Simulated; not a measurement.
Records of electronic-structure calculations.

## TiAg: unfolded bands

Symmetry: P4/nmm, No. 129, tetragonal system. Conventional cell: a = 2.904 Å, b = 2.904 Å, c = 8.133 Å, α = 90.00°, β = 90.00°, γ = 90.00°. Nearest to Ag lie 8 Ag at 2.90 to 2.91 Å and 4 Ti at 2.93 Å. Nearest to Ti lie 8 Ti at 2.79 to 2.90 Å and 4 Ag at 2.93 Å. Farther neighbours are not listed.

```yaml
method: DFT, LDA, plane-wave PAW, default files, scalar-relativistic
program: unnamed code
settings: cutoff 420 eV, 12×12×4 k-mesh, Fermi-Dirac occupations, smearing width 0.05 eV, photon energies (21.2, 100, 1486.7, 8047.8, 9251.7) eV, gaussian fwhm 0.1 eV, lorentzian fwhm at zero 0.05 eV, sample temperature 77 K, light unpolarised, analyser angle 90 deg from the beam (unpolarised) or the polarisation (linear), emission gaussian fwhm 0.8 eV, DOS k mesh 16×16×6, DOS method tetrahedron, spectral half width 0.05 eV, supercell matrix ([0, 0, 1], [1, -1, 0], [2, 2, -2]), paw
cost: 1 run, 7.4 s in all on 4 threads of Arm Neoverse V2, shared host (the runs of this entry)
notes: Spin–orbit coupling is left out, which matters for the heavy atoms here.
least_gap_of_the_main_run_on_its_meshes_and_path: under 0.05 eV or none
weight_of_the_stored_levels_near_the_edges_6_ev_each_way_at_most_held_by_levels_of_under_half_a_state: 78 %, in 17.1 levels a point
strongest_listed_peak_within_13_ev_of_the_zero_at_1486p7_ev: 4.2 eV binding, mostly Ag 4d
strongest_listed_peak_within_13_ev_of_the_zero_at_21p2_ev: 4.2 eV binding, mostly Ag 4d
ag_4d_centre_of_the_filled_part: -4.65 eV (9.8 states an atom)
```

In TiAg, 3 % of the unfolded weight of the stored levels near the edges (6 eV each way at most) lies in levels of weight 0.8 or more, which follow one band of the small cell, and 78 % in levels under 0.5; close or degenerate levels can share a band's weight without a visible splitting, and the cell has no clear gap on its mesh. In the main run, from 1486.7 eV towards hard X-rays the Ag 5s share grows by 15 points, as its cross section falls more slowly with photon energy than those of the shells it gains on.

[Logs are printed without paths, hosts, clocks, repeated set-up lines and the standing remarks that a program may print on its own settings, such as how far it seeks lower states.]

[Hosts, paths, dates, database ids (printed as entryN), source tags and the programs' standing remarks are cut or masked in the printed files.]

[Maps of the electrostatic potential energy from the program leave out the sawtooth potential of an applied field or a dipole correction, so their vacuum need not be flat; work functions include it.]
